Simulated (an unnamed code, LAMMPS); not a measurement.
# How settings change the result for glassy 85GeO2-15Li2O (mol %) (78 atoms)

One fixed geometry of glassy 85GeO2-15Li2O (mol %) (78 atoms) is solved on a ladder of settings. A setting counts as converged where the r.m.s. difference of forces stays under 1 % of the r.m.s. force.

Method: Kohn-Sham DFT, PBE, PAW (set soft_2), plane waves, in the unnamed code.

## Step 1: The structure

The cell holds 78 atoms: 22 Ge, 8 Li and 48 O. Its edges and angles: a = 10.364 Å, b = 10.364 Å, c = 10.364 Å, α = 90.0°, β = 90.0°, γ = 90.0°. 78 atoms (22 Ge, 8 Li, 48 O) placed at random at 3.6 g/cm³, melted at 4000 K for 10 ps at fixed volume with the Morse and Coulomb pair potential with partial charges (Pedone, Malavasi, Menziani, Cormack and Segre, J. Phys. Chem. B 110, 11780 (2006)). Quenched from 4000 K to 300 K at 10 K/ps and fixed volume, held 10 ps at zero pressure.

Before any run, some limits are plain. The quench rate of 10 K/ps is orders of magnitude faster than experiment, which tends to freeze in extra defects. The starting topology of bonds comes from the classical model, and needn't be the one that DFT or experiment would give. Only the Γ point is sampled, in a cell whose shortest periodic width is 10 Å.

## Step 2: The classical run that made the cell

A classical potential makes the cell.

This step: classical MD, Morse and Coulomb pair potential with partial charges (Pedone, Malavasi, Menziani, Cormack and Segre, J. Phys. Chem. B 110, 11780 (2006)) (LAMMPS 22 Jul 2025 - Update 4).

Contents of in.lmp:

```
# melt-quench of Ge22Li8O48
units metal
atom_style charge
boundary p p p
region box block 0 10.3772 0 10.3772 0 10.3772
create_box 3 box
mass 1 72.6300   # Ge
mass 2 6.9400   # Li
mass 3 15.9990   # O
create_atoms 1 random 22 619084 NULL overlap 1.5 maxtry 2000
create_atoms 2 random 8 619091 NULL overlap 1.5 maxtry 2000
create_atoms 3 random 48 619098 NULL overlap 1.5 maxtry 2000
pair_style hybrid/overlay pedone 5.5 coul/long 8.0
pair_coeff * * coul/long
pair_coeff 1 3 pedone 0.158118 2.294230 2.261313 5   # Ge-O
pair_coeff 2 3 pedone 0.001114 3.429506 2.681360 1   # Li-O
pair_coeff 3 3 pedone 0.042395 1.379316 3.618701 22   # O-O
set type 1 charge 2.4
set type 2 charge 0.6
set type 3 charge -1.2
kspace_style pppm 1.0e-4
neigh_modify delay 0 every 1 check yes
thermo_style custom step time temp pe press density
thermo_modify norm yes
timestep 0.002
thermo 100
min_style cg
minimize 1e-4 1e-4 200 2000
reset_timestep 0
velocity all create 4000 619085 mom yes dist gaussian
fix lim all nve/limit 0.05
fix lan all langevin 4000 4000 0.2 619086 zero yes
thermo 500
run 1000 post no
# [... 7 lines left out ...]
fix md all nvt temp 4000 300 0.2
run 185000 post no
unfix md
thermo 1666
fix md all npt temp 300 300 0.2 iso 0 0 2
run 5000 post no
unfix md
write_dump all custom glass.dump id type xs ys zs modify sort id
```

Launch:

```bash
$ lmp -in in.lmp -log none -nocite
```

Numbers of over 12 decimals in the logs are rounded to 6 here.

The program printed:

```text
LAMMPS (22 Jul 2025 - Update 4)
Created orthogonal box = (0 0 0) to (10.3772 10.3772 10.3772)
Created 22 atoms
Created 8 atoms
Created 48 atoms
PPPM initialization ...
  G vector (1/distance) = 0.38690341
  grid = 12 12 12
  estimated relative force accuracy = 4.6469425e-05
   Step          Time           Temp          PotEng         Press         Density
         0   0              0             -1.3377061      557977.8       3.5980139
        71   0.142          0             -14.515052     -27678.735      3.5980139
71 steps with 78 atoms
Minimization stats:
  Stopping criterion = energy tolerance
  Energy initial, next-to-last, final =
     -1.33770607513462  -14.5137174923323  -14.5150521435534
  Force two-norm initial, final = 276.18174 2.2637545
  Iterations, force evaluations = 71 86
   Step          Time           Temp          PotEng         Press         Density
[... 7 lines left out ...]
      2499   4.998          3884.4742     -14.002445      25883.371      3.5980139
      3332   6.664          3568.52       -13.982502     -13708.88       3.5980139
      4165   8.33           4088.9514     -14.037442      19218.122      3.5980139
      4998   9.996          3825.3905     -14.016414     -9588.1421      3.5980139
      5831   11.662         3422.8875     -13.945952      12205.05       3.5980139
[... 1 line left out ...]
5000 steps with 78 atoms
   Step          Time           Temp          PotEng         Press         Density
[... 12 lines left out ...]
185000 steps with 78 atoms
   Step          Time           Temp          PotEng         Press         Density
[... 1 line left out ...]
    191590   383.18         285.75347     -14.619449     -5722.7025      3.5736384
    193256   386.512        304.32439     -14.621379      13223.177      3.6180236
    194922   389.844        268.40698     -14.624032     -19812.59       3.5260793
    196000   392            345.83765     -14.62724       7487.5404      3.6116926
5000 steps with 78 atoms
```

## Step 3: Plane-wave single point

This run is the reference for what follows, at a cutoff of 420 eV.

Contents of input.yaml:

```yaml
crystal:
  lattice:
    - [10.36408, 0.0, 0.0]
    - [0.0, 10.36408, 0.0]
    - [0.0, 0.0, 10.36408]
  atoms:
    - { symbol: Ge, position: [0.98795, 0.98284, 0.34205] }
    - { symbol: Ge, position: [0.64539, 0.64199, 0.44172] }
    - { symbol: Ge, position: [0.27933, 0.99261, 0.66214] }
    - { symbol: Ge, position: [0.32802, 0.10093, 0.95235] }
    - { symbol: Ge, position: [0.58936, 0.05615, 0.16336] }
    - { symbol: Ge, position: [0.29177, 0.82302, 0.10745] }
    - { symbol: Ge, position: [0.31062, 0.30202, 0.69423] }
    - { symbol: Ge, position: [0.53008, 0.33508, 0.45959] }
    - { symbol: Ge, position: [0.5267, 0.38947, 0.89888] }
    - { symbol: Ge, position: [0.3744, 0.36182, 0.1931] }
    - { symbol: Ge, position: [0.54084, 0.6952, 0.92646] }
    - { symbol: Ge, position: [0.81018, 0.22998, 0.83948] }
    - { symbol: Ge, position: [0.08261, 0.296, 5.0e-05] }
    - { symbol: Ge, position: [0.75507, 0.10582, 0.5508] }
    - { symbol: Ge, position: [0.82863, 0.28354, 0.21212] }
    - { symbol: Ge, position: [0.85215, 0.97031, 0.03724] }
    - { symbol: Ge, position: [0.02104, 0.83038, 0.79902] }
    - { symbol: Ge, position: [0.75991, 0.59829, 0.15363] }
    - { symbol: Ge, position: [0.43034, 0.88292, 0.3877] }
    - { symbol: Ge, position: [0.71385, 0.82851, 0.68363] }
    - { symbol: Ge, position: [0.1987, 0.52545, 0.38497] }
    - { symbol: Ge, position: [0.0689, 0.59854, 0.10423] }
    - { symbol: Li, position: [0.2437, 0.10254, 0.20941] }
    - { symbol: Li, position: [0.19584, 0.2042, 0.46196] }
    - { symbol: Li, position: [0.91425, 0.68757, 0.37611] }
    - { symbol: Li, position: [0.07075, 0.26959, 0.28964] }
    - { symbol: Li, position: [0.155, 0.79664, 0.51407] }
    - { symbol: Li, position: [0.9979, 0.30959, 0.51489] }
    - { symbol: Li, position: [0.20964, 0.60994, 0.68552] }
    - { symbol: Li, position: [0.0498, 0.48597, 0.80639] }
    - { symbol: O, position: [0.8078, 0.09522, 0.93338] }
    - { symbol: O, position: [0.14233, 0.89779, 0.69809] }
    - { symbol: O, position: [0.17218, 0.71975, 0.07469] }
    - { symbol: O, position: [0.95403, 0.30916, 0.88146] }
    - { symbol: O, position: [0.87552, 0.84845, 0.72407] }
    - { symbol: O, position: [0.46652, 0.39058, 0.05868] }
    - { symbol: O, position: [0.67774, 0.97319, 0.61895] }
    - { symbol: O, position: [0.61486, 0.78375, 0.81026] }
    - { symbol: O, position: [0.18875, 0.19376, 0.92104] }
    - { symbol: O, position: [0.24385, 0.63352, 0.50373] }
    - { symbol: O, position: [0.91895, 0.98299, 0.186] }
    - { symbol: O, position: [0.41397, 0.29221, 0.82528] }
    - { symbol: O, position: [0.32412, 0.8518, 0.27028] }
    - { symbol: O, position: [0.52063, 0.99433, 0.30146] }
    - { symbol: O, position: [0.67427, 0.32246, 0.85442] }
    - { symbol: O, position: [0.02426, 0.83906, 0.39544] }
    - { symbol: O, position: [0.41241, 0.34543, 0.5704] }
    - { symbol: O, position: [0.25561, 0.98534, 0.05139] }
    - { symbol: O, position: [0.9802, 0.90499, 0.93876] }
    - { symbol: O, position: [0.3614, 0.01156, 0.8081] }
    - { symbol: O, position: [0.24363, 0.2753, 0.15035] }
    - { symbol: O, position: [0.3493, 0.93912, 0.52345] }
    - { symbol: O, position: [0.70323, 0.17505, 0.18485] }
    - { symbol: O, position: [0.19287, 0.4097, 0.72494] }
    - { symbol: O, position: [0.85812, 0.0436, 0.44027] }
    - { symbol: O, position: [0.46643, 0.29438, 0.31186] }
    - { symbol: O, position: [0.69304, 0.93438, 0.09563] }
    - { symbol: O, position: [0.41765, 0.77411, 0.01084] }
    - { symbol: O, position: [0.74613, 0.64772, 0.30843] }
    - { symbol: O, position: [0.11775, 0.08426, 0.34472] }
    - { symbol: O, position: [0.60082, 0.48323, 0.43924] }
    - { symbol: O, position: [0.3234, 0.49921, 0.27224] }
    - { symbol: O, position: [0.88708, 0.30549, 0.36223] }
    - { symbol: O, position: [0.77425, 0.43481, 0.15085] }
    - { symbol: O, position: [0.63855, 0.64496, 0.04335] }
    - { symbol: O, position: [0.52844, 0.75703, 0.41593] }
    - { symbol: O, position: [0.08691, 0.57498, 0.27859] }
    - { symbol: O, position: [0.49821, 0.55208, 0.85544] }
    - { symbol: O, position: [0.71242, 0.70441, 0.57599] }
    - { symbol: O, position: [0.25409, 0.15538, 0.63128] }
    - { symbol: O, position: [0.91219, 0.6402, 0.10344] }
    - { symbol: O, position: [0.10491, 0.46082, 0.02723] }
    - { symbol: O, position: [0.82934, 0.18514, 0.67964] }
    - { symbol: O, position: [0.63532, 0.21493, 0.50241] }
    - { symbol: O, position: [0.96882, 0.25145, 0.12733] }
    - { symbol: O, position: [0.15323, 0.37728, 0.43662] }
    - { symbol: O, position: [0.05327, 0.67366, 0.80733] }
    - { symbol: O, position: [0.46891, 0.10352, 0.05217] }
kpoints:
  mp_grid: { grid: [1, 1, 1] }
hamiltonian:
  xc: pbe
scf:
  occupations: { method: fixed }
output:
  forces: true
  stress: true
  populations: true
  dos:
    method: { smearing: { sigma: 0.1 } }
    de: 0.1
    projected: { site_lists: { Ge: [Ge], Li: [Li], O: [O] } }
  eigenvalues: true
  write_density: true
  write_potential: true
  volumetric_format: npy
  elf: true
```

Launch:

```bash
$ dft run input.yaml --threads 4 --pin off --max-ram 8192MiB --backend cpu --events-out ev --progress --plain --runs-dir out
```

The program printed:

```text
Engine: dft, aarch64-unknown-linux-gnu
Pseudopotentials: kind: paw
Pseudopotential: Ge, paw, valence charge 14, recommended cutoff 420 eV (normal), Ge.paw
Pseudopotential: Li, paw, valence charge 3, recommended cutoff 420 eV (normal), Li.paw
Pseudopotential: O, paw, valence charge 6, recommended cutoff 420 eV (normal), O.paw
[... 5 lines on functional and potentials left out ...]
Crystal: 78 atoms, lattice volume = 1113.249 Å³
Basis set: ecut = 420 eV, 21823 PW (Γ), exchange–correlation on 144×144×144 points (8 copies of the dense FFT grid, shifted against one another)
Bands: 388, of which v1, the nominal top of the filled ones, is band 310 counted from 1 (309 counted from 0)
Symmetry: 1 space group operations
Space group: P1 (ITA 1), of the structure as read, at distance tolerance 1.0e-4 Å
k-points: 1
[... 7 lines on functional and potentials left out ...]
Initial density: superposition of atomic densities (neutral atoms: chi_scale 0, normalization atom), corrected by the library's trained network
Initial wavefunctions: pseudopotential atomic-orbital guess
Functional: x = pbe(κ = 0.804, μ = 0.219515), c = pbe(β = 0.066725)
SCF iter   1: F=—  HF=-123361.025103 eV  |F-HF|=—  |Δ(HF+E_count)|=         —  Δρ=2.69e-3  dr2=9.84e-2  ethr=1.77e-3  ⟨swp⟩=5.0  Hψ=1388  notcnv=0  defer=76
preconditioner: auto → Resta (q_TF=auto, 2.475 Å⁻¹)  ε∞=2.7  [insulator: Δε(μ)=1.595 eV  Ē_g=20.870 eV  n_scr=256 (ndim 8)  ℏωp=27.4 eV  f_vac=0.234  ε∞_Penn≈2.7]
SCF iter   2: F=—  HF=-123361.016735 eV  |F-HF|=—  |Δ(HF+E_count)|=   8.37e-3  Δρ=1.47e-3  dr2=2.00e-2  ethr=1.59e-5  ⟨swp⟩=2.0  Hψ=491  notcnv=0  defer=76
SCF iter   3: F=—  HF=-123361.017619 eV  |F-HF|=—  |Δ(HF+E_count)|=   8.84e-4  Δρ=6.62e-4  dr2=5.93e-3  ethr=3.23e-6  ⟨swp⟩=2.0  Hψ=505  notcnv=0  defer=76
SCF iter   4: F=—  HF=-123361.017323 eV  |F-HF|=—  |Δ(HF+E_count)|=   2.96e-4  Δρ=1.89e-4  dr2=4.52e-4  ethr=9.56e-7  ⟨swp⟩=2.0  Hψ=471  notcnv=0  defer=76
SCF iter   5: F=—  HF=-123361.017392 eV  |F-HF|=—  |Δ(HF+E_count)|=   6.98e-5  Δρ=1.30e-4  dr2=1.65e-4  ethr=7.29e-8  ⟨swp⟩=2.0  Hψ=473  notcnv=0  defer=72
SCF iter   6: F=—  HF=-123361.017385 eV  |F-HF|=—  |Δ(HF+E_count)|=   6.95e-6  Δρ=2.86e-5  dr2=8.09e-6  ethr=2.66e-8  ⟨swp⟩=2.0  Hψ=473  notcnv=0  defer=69
SCF iter   7: F=—  HF=-123361.018812 eV  |F-HF|=—  |Δ(HF+E_count)|=   1.43e-3  Δρ=1.61e-5  dr2=2.44e-6  ethr=1.30e-9  ⟨swp⟩=2.0  Hψ=698  notcnv=0  defer=69
SCF iter   8: F=—  HF=-123361.018813 eV  |F-HF|=—  |Δ(HF+E_count)|=   5.70e-7  Δρ=4.76e-6  dr2=2.30e-7  ethr=3.94e-10  ⟨swp⟩=2.0  Hψ=576  notcnv=0  defer=69
SCF iter   9: F=-123361.018813 eV  HF=-123361.018813 eV  |F-HF|=6.45e-9  |Δ(HF+E_count)|=   1.61e-7  Δρ=2.08e-6  dr2=4.79e-8  ethr=1.61e-11  ⟨swp⟩=16.0  Hψ=2900  notcnv=0
SCF 1 converged in 9 iterations: F = -123361.018813 eV  dr2 = 4.79e-8
  greatest PAW one-centre occupation: 1.000 electrons in one spin orbital (limit 2), on the Li atom at site 23 (counted from 0), in its partial waves of l = 0
WARN: The input density's exchange-correlation potential varies sharply where the density is thin. Do not read a vacuum level from v_tot or v_xc, or from such a field of the output density. On a cell that repeats whose density bears no net charge and no dipole along the vacuum's axis use v_es (v_loc + v_h of the components); [...]
SCF converged after 9 iterations
Free energy (F): -123361.018813 eV
Harris-Foulkes:  -123361.018813 eV  (|F-HF|=6.45e-9)
Internal energy: -123361.018813 eV  (E = F + TS)
E sigma→0 (E₀):  -123361.018813 eV
Fermi energy:    3.986982 eV
--- Per-component energies (eV) ---
  E_band       = -6433.188765
  E_kinetic    = 11092.778444
  E_local      = -94611.053481  (includes V_loc(G=0)·N_el)
  E_nonlocal   = 11445.617598
  E_hartree    = 40318.167783
  E_xc         = -5255.300506
  E_vxc        = -6012.472426  (∫ρ·V_xc dr)
  E_paw        = -52378.095176  (= ΣΔE_a)
  E_vpaw       = -8984.521458  (= ΣTr[D̂ρ^β])
  E_aug_tail   = 0.128324  (compensation charges beyond the density's cutoff)
  E_ewald      = -33973.261800
  E_smearing   = -0.000000  (= −TS)
  E_closure    = -0.000000  (closes the sum)
  Σ components = -123361.018813   (vs F -123361.018813, Δ=0.00e0)
--- Forces (eV/Å), atoms counted from 1 ---
  atom   1  Ge    -1.05601664     1.84270881    -0.60571760
  atom   2  Ge    -2.20875500    -0.39408080    -0.50509495
  atom   3  Ge    -0.52680118     0.72449351     2.46129178
  atom   4  Ge     1.06625324    -0.73955110    -0.14984640
  atom   5  Ge     1.03996629    -0.51196053    -1.35837409
  atom   6  Ge     1.04853260     2.05546341    -0.37028177
  atom   7  Ge    -0.90232900     1.41060563    -0.06835441
  atom   8  Ge     0.52688220    -0.52551548    -0.50290096
  atom   9  Ge    -0.29305671     0.80751161     1.85668752
  atom  10  Ge    -0.27304481     1.71295342    -0.10872346
  atom  11  Ge    -1.28258407     0.86467583     0.49551871
  atom  12  Ge     1.31801070    -0.52144311     0.50267416
  atom  13  Ge    -1.50157592    -0.34347525     1.94159396
  atom  14  Ge    -0.44738622     0.58315657    -0.28311722
[...]
atom  77  O      1.41856950    -2.81412246    -0.27924554
  atom  78  O      0.30984204     0.92011263    -0.38214898
  max |Σ_I F_I| component: 5.62e-5 eV/Å
--- Stress (GPa, compression-positive) ---
        6.485937       0.941312       2.017104
        0.941313       7.897055      -0.907010
        2.017103      -0.907010       6.152228
  P = ⅓ Tr σ = 6.8451 GPa (68.451 kbar)
--- Band table (eV) ---
  k-point 0: bands = ["-40.5010", "-40.4379", "-39.7698", "-39.7601", [... 372 levels ...], "13.2622", "13.3272", "13.3674", "13.3991", "13.5595", "13.5973", "13.6102", "13.6170", "13.6985", "13.7299", "13.7829", "13.8406"]
--- Löwdin populations: 78 sites ---
  site symbol       q [e]
     0     Ge     12.4611
     1     Ge     12.3300
     2     Ge     12.3855
[...]
77      O      6.7588
  spilling = 0.005480 (of n_electrons = 620.000000)
```

It took 40 s on 4 threads of Arm Neoverse N1, shared host; peak memory 1.5 GiB; 2.1 min of CPU time.

The program notes that the exchange-correlation potential is rough where the density is thin.

The run gave:

```yaml
free_energy: -123361.0188 eV
free_energy_per_atom: -1581.5515 eV/atom
scf_cycles: 9
pressure: 6.845 GPa
r_m_s_force_component: 1.172 eV/Å
longest_force: 4.455 eV/Å
fermi_energy: 3.987 eV
spacing_of_highest_filled_and_lowest_empty_level: 1.444 eV
spilling_of_the_projection: 0.00548
```

The r.m.s. force component of 1.2 eV/Å and the pressure of 6.8 GPa set the scale for the differences below.

## Step 4: Functional PBEsol

PBEsol restores the gradient expansion of exchange for slowly varying densities and usually gives shorter bonds in solids than PBE.

This step: Kohn-Sham DFT, PBEsol, PAW (set soft_2), plane waves (unnamed code).

input.yaml: that of step 3 with these lines changed.

```diff
@@ -10,3 +10,3 @@
 hamiltonian:
-  xc: pbe
+  xc: pbesol
 scf:
@@ -22,5 +22 @@
   eigenvalues: true
-  write_density: true
-  write_potential: true
-  volumetric_format: npy
-  elf: true
```

The program printed:

```text
[...]
Crystal: 78 atoms, lattice volume = 1113.249 Å³
Basis set: ecut = 420 eV, 21823 PW (Γ), exchange–correlation on 144×144×144 points (8 copies of the dense FFT grid, shifted against one another)
Bands: 388, of which v1, the nominal top of the filled ones, is band 310 counted from 1 (309 counted from 0)
Symmetry: 1 space group operations
[...]
k-points: 1
[...]
SCF iter   1: F=—  HF=-122120.129430 eV  |F-HF|=—  |Δ(HF+E_count)|=         —  Δρ=1.21e-2  dr2=1.28e0  ethr=1.77e-3  ⟨swp⟩=5.0  Hψ=1394  notcnv=0  defer=75
[...]
SCF iter   9: F=—  HF=-122119.772126 eV  |F-HF|=—  |Δ(HF+E_count)|=   1.16e-6  Δρ=3.14e-6  dr2=1.30e-7  ethr=2.50e-10  ⟨swp⟩=3.0  Hψ=626  notcnv=0  defer=69
SCF iter  10: F=-122119.772126 eV  HF=-122119.772126 eV  |F-HF|=1.53e-8  |Δ(HF+E_count)|=   2.08e-7  Δρ=1.98e-6  dr2=4.39e-8  ethr=1.61e-11  ⟨swp⟩=12.0  Hψ=1887  notcnv=0
SCF 1 converged in 10 iterations: F = -122119.772126 eV  dr2 = 4.39e-8
[...]
SCF converged after 10 iterations
Free energy (F): -122119.772126 eV
[...]
Internal energy: -122119.772126 eV  (E = F + TS)
E sigma→0 (E₀):  -122119.772126 eV
Fermi energy:    3.869229 eV
[...]
Σ components = -122119.772126   (vs F -122119.772126, Δ=0.00e0)
--- Forces (eV/Å), atoms counted from 1 ---
  atom   1  Ge    -1.02149178     1.81938461    -0.59315017
  atom   2  Ge    -2.19021034    -0.33252654    -0.53747653
  atom   3  Ge    -0.53992534     0.80721906     2.45624408
  atom   4  Ge     0.99104989    -0.80145645    -0.11232927
[...]
atom  78  O      0.25707005     0.84604873    -0.33615309
  max |Σ_I F_I| component: 4.91e-5 eV/Å
--- Stress (GPa, compression-positive) ---
        2.895098       0.995224       2.052857
        0.995224       4.235799      -0.951680
        2.052857      -0.951680       2.428257
  P = ⅓ Tr σ = 3.1864 GPa (31.864 kbar)
--- Band table (eV) ---
[...]
--- Löwdin populations: 78 sites ---
  site symbol       q [e]
     0     Ge     12.4922
     1     Ge     12.3586
     2     Ge     12.4144
[...]
77      O      6.7415
  spilling = 0.005628 (of n_electrons = 620.000000)
```

The job ended after 38 s (4 threads; peak memory 1.5 GiB; 2.1 min of CPU time).

Forces differ from the reference by 100 meV/Å r.m.s., 8.5 % of their size; the pressure by -3.7 GPa and the gap by -0.043 eV.

[end of part 1 of 3]

[Logs are printed without paths, hosts, clocks, repeated set-up lines and the standing remarks that a program may print on its own settings, such as how far it seeks lower states.]

[Hosts, paths, dates, database ids (printed as entryN), source tags and the programs' standing remarks are cut or masked in the printed files.]
